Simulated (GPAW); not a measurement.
# Cost against accuracy in the optics of SnO2 (Cassiterite)

Settings are changed, step by step, from a base run on SnO2 (Cassiterite).

Calculated with GPAW 26.7.0; DFT, PBE, plane-wave PAW (GPAW data sets), scalar-relativistic, RPA, optical limit.

### 1. Set-up

The structure is tetragonal, space group P4_2/mnm (No. 136). The conventional cell has a = 4.738 Å, b = 4.738 Å, c = 3.187 Å, α = 90.00°, β = 90.00°, γ = 90.00°. Nearest to Sn lie 6 O at 2.05 to 2.06 Å. Nearest to O lie 3 Sn at 2.05 to 2.06 Å. Farther neighbours and most contacts between anions are not listed.

Coordinates:

```cif
data_structure
_symmetry_space_group_name_H-M 'P4_2/mnm'
_symmetry_Int_Tables_number 136
_cell_length_a 4.7380
_cell_length_b 4.7380
_cell_length_c 3.1865
_cell_angle_alpha 90.000
_cell_angle_beta 90.000
_cell_angle_gamma 90.000
_cell_volume 71.53
loop_
_atom_site_label
_atom_site_type_symbol
_atom_site_symmetry_multiplicity
_atom_site_Wyckoff_symbol
_atom_site_fract_x
_atom_site_fract_y
_atom_site_fract_z
_atom_site_occupancy
Sn1 Sn 2 a 0.50000 0.50000 0.50000 1
O1 O 4 f 0.80710 0.19290 0.50000 1
```

### 2. Bands for the response

The response needs many more empty bands than the density does.

This step: DFT, PBE, plane-wave PAW (GPAW data sets), scalar-relativistic, bands at fixed density (GPAW 26.7.0).

nscf.py

```python
from ase.dft.bandgap import bandgap
from gpaw import GPAW, FermiDirac

calc = GPAW('gs.gpw').fixed_density(kpts={'size': (7, 7, 10), 'gamma': True}, nbands=72, convergence={'bands': 66},
                                    occupations=FermiDirac(0.001), txt='nscf.txt')
print('gap (eV)', bandgap(calc, output=None)[0])
print('direct gap (eV)', bandgap(calc, direct=True, output=None)[0])
print('top band over the Fermi level (eV)', min(calc.get_eigenvalues(kpt=k)[65] for k in range(len(calc.get_ibz_k_points()))) - calc.get_fermi_level())
calc.write('full.gpw', mode='all')
```

Started as:

```bash
$ OMP_NUM_THREADS=1 python nscf.py
```

Numbers of over 12 decimals in the logs are rounded to 6 here.

Log:

```text
Diagonalizing LCAO Hamiltonian
Converting LCAO to pw mode
convergence criteria:
- Maximum integral of absolute [eigenst]ate change: 4e-08 eV^2 / valence electron
maximum number of iterations: 150

SCF iterations
|iter     |      energy | eigst |  dens |
|iter:   1||             | +3.36 |       |
|iter:   2||             | +2.13 |       |
|iter:   3||             | +1.08 |       |
[...]
|iter:  21||             | -6.96 |       |
|iter:  22||             | -7.27 |       |
|iter:  23||             | -7.54c|       |
SCF steps: 23
  __  _  _
 | _ |_)|_||  |
 |__||  | ||/\| - 26.7.0

Versions:
  Python: 3.12.14
  ASE:    3.29.0
  Numpy:  2.5.5
  Scipy:  1.18.1
  Libxc:  7.0.0

Input parameters:
  mode=PW(ecut=550.0),
  convergence={'bands': 66},
  gpts=array([27, 27, 18]),
  kpts=MonkhorstPack(size=(7, 7, 10), gamma=True),
  maxiter=150,
  nbands=72,
  occupations=Occupations(name='fermi-dirac', width=0.001, fixmagmom=False),
  parallel={},
  xc=XC(name='PBE')

--- standard output ---
gap (eV) 1.292863
direct gap (eV) 1.292863
top band over the Fermi level (eV) 33.416282
```

The job ended after 9.7 min (1 thread of Arm Neoverse V1, shared host; peak memory 0.48 GiB).

Numbers from this step:

```
gap on the k-mesh      : 1.293 eV
direct gap on the mesh : 1.293 eV
```

### 3. Dielectric function, RPA

Local fields let the induced charge screen the field inside the cell, which as a rule lowers ε, most along directions where the density is uneven.

This step: DFT, PBE, plane-wave PAW (GPAW data sets), scalar-relativistic, RPA, optical limit (GPAW 26.7.0).

df.py

```python
from gpaw.response.df import DielectricFunction

df = DielectricFunction('full.gpw', frequencies={'type': 'nonlinear', 'domega0': 0.03, 'omega2': 8},
                        ecut=70,
                        eta=0.12,
                        nbands=66,
                        txt='df.txt')
for direction in ['x', 'z']:
    df.get_dielectric_function(xc='RPA', direction=direction, filename=f'df_{direction}.csv')
```

Started as:

```bash
$ OMP_NUM_THREADS=1 python df.py
```

Log:

```text
Using integrator: PointIntegrator
NonLinearFrequencyDescriptor(from 0.000 to 57.539 eV, 483 points)
Nonperiodic BCs:  [False False False]
Using integrator: PointIntegrator
NonLinearFrequencyDescriptor(from 0.000 to 57.539 eV, 483 points)
Nonperiodic BCs:  [False False False]

Calculating chi0 body with:
    Ground state adapter containing:
    Number of spins: 1
    Number of kpoints: 490
    Number of irreducible kpoints: 96
    Number of completely occupied states: 26
    Number of partially occupied states: 26

    Linear response parametrization:
    q_c: [0.0, 0.0, 0.0]
[...]
Calculating chi0 optical extensions with:
    Ground state adapter containing:
    Number of spins: 1
    Number of kpoints: 490
    Number of irreducible kpoints: 96
    Number of completely occupied states: 26
    Number of partially occupied states: 26

    Linear response parametrization:
    Number of frequency points: 483
    Planewave cutoff: 70.0
    Number of bands: 66
    Number of planewaves: 97
    Broadening (eta): 0.12
Integrating chi0 head and wings.

Symmetries of q_c:
    Direct symmetries (Uq -> q): 8
    Indirect symmetries (TUq -> q): 0
In total 8 allowed symmetries.

96 groups of equivalent kpoints. 80.408163% reduction.

Integral kind: spectral function wings
```

The job ended after 67 s (1 thread; peak memory 0.49 GiB).

Numbers from this step:

- electronic dielectric constant ε∞, mean over x, y and z (by symmetry where fewer were run): 4.228

The Im ε has structure finer than the step of the table below, so its rows give means over 0.5 eV, whole bins alone (the curve runs from 0 to 14.0 eV). Peaks (eV: height): E ∥ x 3.06: 1.52, 6.93: 4.03, 9.82: 4.55; E ∥ z 6.71: 3.92, 8.83: 8.16, 9.82: 5.26.

Sum at mesh points, not converged in k; values under the direct gap are tails of Lorentzian lines. The Im ε by photon energy; means over each step:

| photon energy (eV) | E ∥ x | E ∥ z |
| --- | --- | --- |
| 0.5 | 0.0120 | 0.00805 |
| 1.0 | 0.0287 | 0.0172 |
| 1.5 | 0.0713 | 0.0290 |
| 2.0 | 0.399 | 0.0481 |
| 2.5 | 0.732 | 0.0964 |
| 3.0 | 1.13 | 0.419 |
| 3.5 | 1.06 | 0.888 |
| 4.0 | 1.35 | 1.41 |
| 4.5 | 1.25 | 1.68 |
| 5.0 | 1.49 | 1.86 |
| 5.5 | 1.59 | 2.36 |
| 6.0 | 2.48 | 2.34 |
| 6.5 | 3.17 | 3.34 |
| 7.0 | 3.79 | 3.15 |
| 7.5 | 2.90 | 4.03 |
| 8.0 | 2.43 | 5.75 |
| 8.5 | 2.49 | 6.84 |
| 9.0 | 3.14 | 6.97 |
| 9.5 | 3.53 | 4.29 |
| 10.0 | 3.94 | 4.84 |
| 10.5 | 3.06 | 3.75 |
| 11.0 | 2.79 | 2.69 |
| 11.5 | 2.48 | 2.48 |
| 12.0 | 2.23 | 1.68 |
| 12.5 | 2.12 | 1.86 |
| 13.0 | 2.38 | 2.17 |
| 13.5 | 2.71 | 2.52 |

### 4. Scissors of 0.25 eV

A scissors shift moves all empty bands up rigidly, as a cheap stand-in for the quasiparticle correction.

Changes to df.py since step 3:

```diff
@@ -6,2 +6,3 @@
                         nbands=66,
+                        eshift=0.25,
                         txt='df.txt')
```

Started as:

```bash
$ OMP_NUM_THREADS=1 python df.py
```

Log:

```text
Using integrator: PointIntegrator
NonLinearFrequencyDescriptor(from 0.000 to 57.539 eV, 483 points)
Nonperiodic BCs:  [False False False]
Using integrator: PointIntegrator
NonLinearFrequencyDescriptor(from 0.000 to 57.539 eV, 483 points)
Nonperiodic BCs:  [False False False]

Calculating chi0 body with:
    Ground state adapter containing:
    Number of spins: 1
    Number of kpoints: 490
    Number of irreducible kpoints: 96
    Number of completely occupied states: 26
    Number of partially occupied states: 26

    Linear response parametrization:
    q_c: [0.0, 0.0, 0.0]
[...]
Calculating chi0 optical extensions with:
    Ground state adapter containing:
    Number of spins: 1
    Number of kpoints: 490
    Number of irreducible kpoints: 96
    Number of completely occupied states: 26
    Number of partially occupied states: 26

    Linear response parametrization:
    Number of frequency points: 483
    Planewave cutoff: 70.0
    Number of bands: 66
    Number of planewaves: 97
    Broadening (eta): 0.12
Integrating chi0 head and wings.

Symmetries of q_c:
    Direct symmetries (Uq -> q): 8
    Indirect symmetries (TUq -> q): 0
In total 8 allowed symmetries.

96 groups of equivalent kpoints. 80.408163% reduction.

Integral kind: spectral function wings
```

The job ended after 67 s (1 thread; peak memory 0.49 GiB).

This step gave:

| Item | Value |
| --- | --- |
| electronic dielectric constant ε∞, mean over x, y and z (by symmetry where fewer were run) | 4.124 |
| main peak of Im epsilon, first axis | 10.04 eV |

The Im ε, E ∥ x has structure finer than the step of the table below, so its rows give means over 0.5 eV, whole bins alone (the curve runs from 0 to 14.0 eV). Peaks (eV: height): base run 3.06: 1.52, 6.93: 4.03, 9.82: 4.55; scissors of 0.25 eV 3.30: 1.51, 7.15: 4.03, 10.03: 4.58.

The runs together, line E ∥ x. Im ε, E ∥ x against photon energy; means over each step:

| photon energy (eV) | base run | scissors of 0.25 eV |
| --- | --- | --- |
| 0.5 | 0.0120 | 0.00967 |
| 1.0 | 0.0287 | 0.0221 |
| 1.5 | 0.0713 | 0.0452 |
| 2.0 | 0.399 | 0.178 |
| 2.5 | 0.732 | 0.497 |
| 3.0 | 1.13 | 0.983 |
| 3.5 | 1.06 | 1.23 |
| 4.0 | 1.35 | 1.15 |
| 4.5 | 1.25 | 1.34 |
| 5.0 | 1.49 | 1.37 |
| 5.5 | 1.59 | 1.40 |
| 6.0 | 2.48 | 2.09 |
| 6.5 | 3.17 | 2.72 |
| 7.0 | 3.79 | 3.72 |
| 7.5 | 2.90 | 3.44 |
| 8.0 | 2.43 | 2.47 |
| 8.5 | 2.49 | 2.52 |
| 9.0 | 3.14 | 2.71 |
| 9.5 | 3.53 | 3.17 |
| 10.0 | 3.94 | 4.15 |
| 10.5 | 3.06 | 3.38 |
| 11.0 | 2.79 | 2.95 |
| 11.5 | 2.48 | 2.49 |
| 12.0 | 2.23 | 2.50 |
| 12.5 | 2.12 | 2.11 |
| 13.0 | 2.38 | 2.19 |
| 13.5 | 2.71 | 2.57 |

ε∞ goes from 4.23 to 4.12, at about the same cost with the bands' step included (this step alone took 67 s, against 67 s).

### 5. Scissors of 0.5 eV

Changes to df.py since step 4:

```diff
@@ -6,3 +6,3 @@
                         nbands=66,
-                        eshift=0.25,
+                        eshift=0.5,
                         txt='df.txt')
```

Started as:

```bash
$ OMP_NUM_THREADS=1 python df.py
```

Log:

```text
Using integrator: PointIntegrator
NonLinearFrequencyDescriptor(from 0.000 to 57.539 eV, 483 points)
Nonperiodic BCs:  [False False False]
Using integrator: PointIntegrator
NonLinearFrequencyDescriptor(from 0.000 to 57.539 eV, 483 points)
Nonperiodic BCs:  [False False False]

Calculating chi0 body with:
    Ground state adapter containing:
    Number of spins: 1
    Number of kpoints: 490
    Number of irreducible kpoints: 96
    Number of completely occupied states: 26
    Number of partially occupied states: 26

    Linear response parametrization:
    q_c: [0.0, 0.0, 0.0]
[...]
Calculating chi0 optical extensions with:
    Ground state adapter containing:
    Number of spins: 1
    Number of kpoints: 490
    Number of irreducible kpoints: 96
    Number of completely occupied states: 26
    Number of partially occupied states: 26

    Linear response parametrization:
    Number of frequency points: 483
    Planewave cutoff: 70.0
    Number of bands: 66
    Number of planewaves: 97
    Broadening (eta): 0.12
Integrating chi0 head and wings.

Symmetries of q_c:
    Direct symmetries (Uq -> q): 8
    Indirect symmetries (TUq -> q): 0
In total 8 allowed symmetries.

96 groups of equivalent kpoints. 80.408163% reduction.

Integral kind: spectral function wings
```

Wall time 67 s (1 thread); peak memory 0.49 GiB.

Read-outs, printed or worked out from the files:

- electronic dielectric constant ε∞, mean over x, y and z (by symmetry where fewer were run): 4.029
- main peak of Im epsilon, first axis: 10.29 eV

The runs together, line E ∥ x. Table of Im ε, E ∥ x by photon energy; read off at these points:

| photon energy (eV) | base run | scissors of 0.5 eV |
| --- | --- | --- |
| 0.000 | 0 | 0 |
| 0.250 | 0.00568 | 0.00389 |
| 0.500 | 0.0118 | 0.00797 |
| 0.750 | 0.0189 | 0.0124 |
| 1.000 | 0.0280 | 0.0176 |
| 1.250 | 0.0413 | 0.0240 |
| 1.500 | 0.0651 | 0.0325 |
| 1.750 | 0.130 | 0.0453 |
| 2.000 | 0.506 | 0.0687 |
| 2.250 | 0.370 | 0.133 |
| 2.500 | 0.721 | 0.509 |
| 2.750 | 0.954 | 0.374 |
| 3.000 | 1.33 | 0.727 |
| 3.250 | 1.11 | 0.953 |
| 3.500 | 1.02 | 1.34 |
| 3.750 | 1.07 | 1.12 |
| 4.000 | 1.34 | 1.03 |
| 4.250 | 1.51 | 1.07 |
| 4.500 | 1.23 | 1.34 |
| 4.750 | 1.25 | 1.51 |
| 4.934 | 1.70 | 1.21 |
| 5.000 | 1.65 | 1.23 |
| 5.250 | 1.35 | 1.26 |
| 5.500 | 1.52 | 1.65 |
| 5.750 | 2.10 | 1.35 |
| 6.000 | 2.56 | 1.52 |
| 6.250 | 2.60 | 2.10 |
| 6.500 | 3.18 | 2.56 |
| 6.750 | 3.83 | 2.60 |
| 6.930 | 4.03 | 2.96 |
| 7.000 | 3.85 | 3.18 |
| 7.250 | 3.59 | 3.83 |
| 7.438 | 3.02 | 4.03 |
| 7.500 | 2.77 | 3.85 |
| 7.750 | 2.50 | 3.60 |
| 8.000 | 2.26 | 2.78 |
| 8.250 | 2.65 | 2.50 |
| 8.500 | 2.41 | 2.27 |
| 8.750 | 2.58 | 2.65 |
| 9.000 | 3.33 | 2.41 |
| 9.088 | 3.37 | 2.36 |
| 9.250 | 3.08 | 2.58 |
| 9.500 | 3.36 | 3.32 |
| 9.750 | 4.53 | 3.09 |
| 9.820 | 4.55 | 3.00 |
| 10.000 | 3.94 | 3.36 |
| 10.250 | 3.23 | 4.52 |
| 10.306 | 3.21 | 4.58 |
| 10.500 | 3.08 | 3.95 |
| 10.750 | 2.84 | 3.24 |
| 11.000 | 2.97 | 3.08 |
| 11.250 | 2.33 | 2.83 |
| 11.500 | 2.47 | 2.98 |
| 11.633 | 2.68 | 2.57 |
| 11.750 | 2.61 | 2.34 |
| 12.000 | 2.14 | 2.47 |
| 12.250 | 2.14 | 2.61 |
| 12.500 | 2.09 | 2.13 |
| 12.750 | 2.18 | 2.14 |
| 13.000 | 2.36 | 2.09 |
| 13.250 | 2.56 | 2.19 |
| 13.500 | 2.67 | 2.37 |
| 13.750 | 2.95 | 2.57 |

ε∞ goes from 4.23 to 4.03, at about the same cost with the bands' step included (this step alone took 67 s, against 67 s).

### 6. Scissors of 0.75 eV

Changes to df.py since step 5:

```diff
@@ -6,3 +6,3 @@
                         nbands=66,
-                        eshift=0.5,
+                        eshift=0.75,
                         txt='df.txt')
```

Started as:

```bash
$ OMP_NUM_THREADS=1 python df.py
```

Log:

```text
Using integrator: PointIntegrator
NonLinearFrequencyDescriptor(from 0.000 to 57.539 eV, 483 points)
Nonperiodic BCs:  [False False False]
Using integrator: PointIntegrator
NonLinearFrequencyDescriptor(from 0.000 to 57.539 eV, 483 points)
Nonperiodic BCs:  [False False False]

Calculating chi0 body with:
    Ground state adapter containing:
    Number of spins: 1
    Number of kpoints: 490
    Number of irreducible kpoints: 96
    Number of completely occupied states: 26
    Number of partially occupied states: 26

    Linear response parametrization:
    q_c: [0.0, 0.0, 0.0]
[...]
Calculating chi0 optical extensions with:
    Ground state adapter containing:
    Number of spins: 1
    Number of kpoints: 490
    Number of irreducible kpoints: 96
    Number of completely occupied states: 26
    Number of partially occupied states: 26

    Linear response parametrization:
    Number of frequency points: 483
    Planewave cutoff: 70.0
    Number of bands: 66
    Number of planewaves: 97
    Broadening (eta): 0.12
Integrating chi0 head and wings.

Symmetries of q_c:
    Direct symmetries (Uq -> q): 8
    Indirect symmetries (TUq -> q): 0
In total 8 allowed symmetries.

96 groups of equivalent kpoints. 80.408163% reduction.

Integral kind: spectral function wings
```

Elapsed: 67 s, on 1 thread; peak memory 0.49 GiB.

Read-outs, printed or worked out from the files:

```
electronic dielectric constant ε∞, mean over x, y and z (by symmetry where fewer were run) : 3.941
main peak of Im epsilon, first axis                                                        : 10.54 eV
```

The Im ε, E ∥ x has structure finer than the step of the table below, so its rows give means over 0.5 eV, whole bins alone (the curve runs from 0 to 14.0 eV). Peaks (eV: height): base run 3.06: 1.52, 6.93: 4.03, 9.82: 4.55; scissors of 0.75 eV 3.81: 1.51, 7.67: 4.03, 10.52: 4.57.

The runs together, line E ∥ x. Im ε, E ∥ x against photon energy; means over each step:

| photon energy (eV) | base run | scissors of 0.75 eV |
| --- | --- | --- |
| 0.5 | 0.0120 | 0.00679 |
| 1.0 | 0.0287 | 0.0148 |
| 1.5 | 0.0713 | 0.0261 |
| 2.0 | 0.399 | 0.0484 |
| 2.5 | 0.732 | 0.180 |
| 3.0 | 1.13 | 0.499 |
| 3.5 | 1.06 | 0.986 |
| 4.0 | 1.35 | 1.23 |
| 4.5 | 1.25 | 1.15 |
| 5.0 | 1.49 | 1.34 |
| 5.5 | 1.59 | 1.37 |
| 6.0 | 2.48 | 1.40 |
| 6.5 | 3.17 | 2.09 |
| 7.0 | 3.79 | 2.72 |
| 7.5 | 2.90 | 3.72 |
| 8.0 | 2.43 | 3.45 |
| 8.5 | 2.49 | 2.47 |
| 9.0 | 3.14 | 2.52 |
| 9.5 | 3.53 | 2.71 |
| 10.0 | 3.94 | 3.18 |
| 10.5 | 3.06 | 4.15 |
| 11.0 | 2.79 | 3.38 |
| 11.5 | 2.48 | 2.95 |
| 12.0 | 2.23 | 2.49 |
| 12.5 | 2.12 | 2.50 |
| 13.0 | 2.38 | 2.11 |
| 13.5 | 2.71 | 2.19 |

ε∞ goes from 4.23 to 3.94, at about the same cost with the bands' step included (this step alone took 67 s, against 67 s).

### 7. Scissors of 1 eV

Changes to df.py since step 6:

```diff
@@ -6,3 +6,3 @@
                         nbands=66,
-                        eshift=0.75,
+                        eshift=1,
                         txt='df.txt')
```

Started as:

```bash
$ OMP_NUM_THREADS=1 python df.py
```

Log:

```text
Using integrator: PointIntegrator
NonLinearFrequencyDescriptor(from 0.000 to 57.539 eV, 483 points)
Nonperiodic BCs:  [False False False]
Using integrator: PointIntegrator
NonLinearFrequencyDescriptor(from 0.000 to 57.539 eV, 483 points)
Nonperiodic BCs:  [False False False]

Calculating chi0 body with:
    Ground state adapter containing:
    Number of spins: 1
    Number of kpoints: 490
    Number of irreducible kpoints: 96
    Number of completely occupied states: 26
    Number of partially occupied states: 26

    Linear response parametrization:
    q_c: [0.0, 0.0, 0.0]
[...]
Calculating chi0 optical extensions with:
    Ground state adapter containing:
    Number of spins: 1
    Number of kpoints: 490
    Number of irreducible kpoints: 96
    Number of completely occupied states: 26
    Number of partially occupied states: 26

    Linear response parametrization:
    Number of frequency points: 483
    Planewave cutoff: 70.0
    Number of bands: 66
    Number of planewaves: 97
    Broadening (eta): 0.12
Integrating chi0 head and wings.

Symmetries of q_c:
    Direct symmetries (Uq -> q): 8
    Indirect symmetries (TUq -> q): 0
In total 8 allowed symmetries.

96 groups of equivalent kpoints. 80.408163% reduction.

Integral kind: spectral function wings
```

Run time: 67 s. Hardware: 1 thread; peak memory 0.49 GiB.

Numbers from this step:

```
electronic dielectric constant ε∞, mean over x, y and z (by symmetry where fewer were run) : 3.859
main peak of Im epsilon, first axis                                                        : 10.79 eV
```

(Continued in part 2 of 2.)

[Machine, clock and banner lines and Python warnings are left out of the logs.]

[Logs are printed without paths, hosts, clocks, repeated set-up lines and the standing remarks that a program may print on its own settings, such as how far it seeks lower states.]

[Hosts, paths, dates, database ids (printed as entryN), source tags and the programs' standing remarks are cut or masked in the printed files.]
